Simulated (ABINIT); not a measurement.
Related calculations, starting from MgO (Fm-3m).

```
Mg O
1.0
     0.00000    2.09700    2.09700
     2.09700    0.00000    2.09700
     2.09700    2.09700    0.00000
Mg O
1 1
Direct
  0.00000 0.00000 0.00000
  0.50000 0.50000 0.50000
```

The cell and positions are those that the Materials Project relaxed with its own functionals (PBE, PBE+U or r2SCAN), kept fixed.

One G0W0 run on PBE (6×6×6 mesh, 109 bands, screening to 244.9 eV, Godby-Needs plasmon pole) corrected all points of the mesh. The rows give the highest filled level at some of them and its correction, each set counted from its own valence top. Program: ABINIT 10.8.3.

| k point | PBE level (eV) | correction (eV) |
| --- | --- | --- |
| (-0.333, 0.500, 0.167) | -1.674 | -0.316 |
| (0.333, 0.333, 0.000) | -1.057 | -0.200 |
| (0.500, 0.167, 0.000) | -0.8403 | -0.171 |
| (0.333, 0.000, 0.000) | -0.4987 | -0.110 |
| (-0.167, 0.167, 0.000) | -0.3152 | -0.075 |
| Γ | 0 | 0.000 |

Question: Fit the values against the PBE level by a straight line and predict the withheld point, (-0.333, 0.333, 0.167) (PBE level = -1.268). How good is the prediction?

Least squares: the means are x = -0.7308 and y = -0.145 eV; Σ(x − x̄)(y − ȳ) = 0.3256 and Σ(x − x̄)² = 1.768, so the slope is 0.1841.

correction: -0.011 +0.1841 x eV, with an r.m.s. residual of 0.007 eV. It predicts -0.244 eV; the run gave -0.247 eV, a miss of −0.003 eV, 1 % of the range of the series. The prediction is good.

A rigid shift has slope zero. Here the highest filled band is stretched by 18.4 %, and over these points the correction spans 0.32 eV.

Limits: not at the basis limit.

Wall times in the study that this comes from, which may hold more runs than are used here (ABINIT, PBE, MgO, 2 atoms, cutoff 38 Ha), all on 8 MPI ranks of Arm Neoverse V2, shared host:

| run | k-mesh | bands | screening cutoff | frequencies | wall time |
| --- | --- | --- | --- | --- | --- |
| SCF | 8×8×8 | – | – | – | 2.9 s |
| states at fixed density | 6×6×6 | 117 | – | – | 5.5 s |
| screening | 6×6×6 | 109 | 9 Ha | plasmon pole | 33 s |
| G0W0 self-energy | 6×6×6 | 109 | 9 Ha | plasmon pole | 5.2 min |

Each time is that of one step. Some steps read the files of earlier runs, which need not all be listed here.

[Paths, hosts, dates, memory and timing lines, banners, echoed tables and standing remarks are left out of the program output.]

[Logs are printed without paths, hosts, clocks, repeated set-up lines and the standing remarks that a program may print on its own settings, such as how far it seeks lower states.]

[Runs of the session that timed out or met a known fault of the program may be left out.]

[Hosts, paths, dates, database ids (printed as entryN), source tags and the programs' standing remarks are cut or masked in the printed files.]

[G0W0 gaps are taken among the corrected bands and points alone; a level outside them can change the order at an edge.]

[Where the unnamed code stands beside ABINIT at settings called matched, ABINIT's density can come from a denser mesh and the files from another edition; pairs whose starting gaps differed by over 0.03 eV were left out, so agreement reads better than it is.]
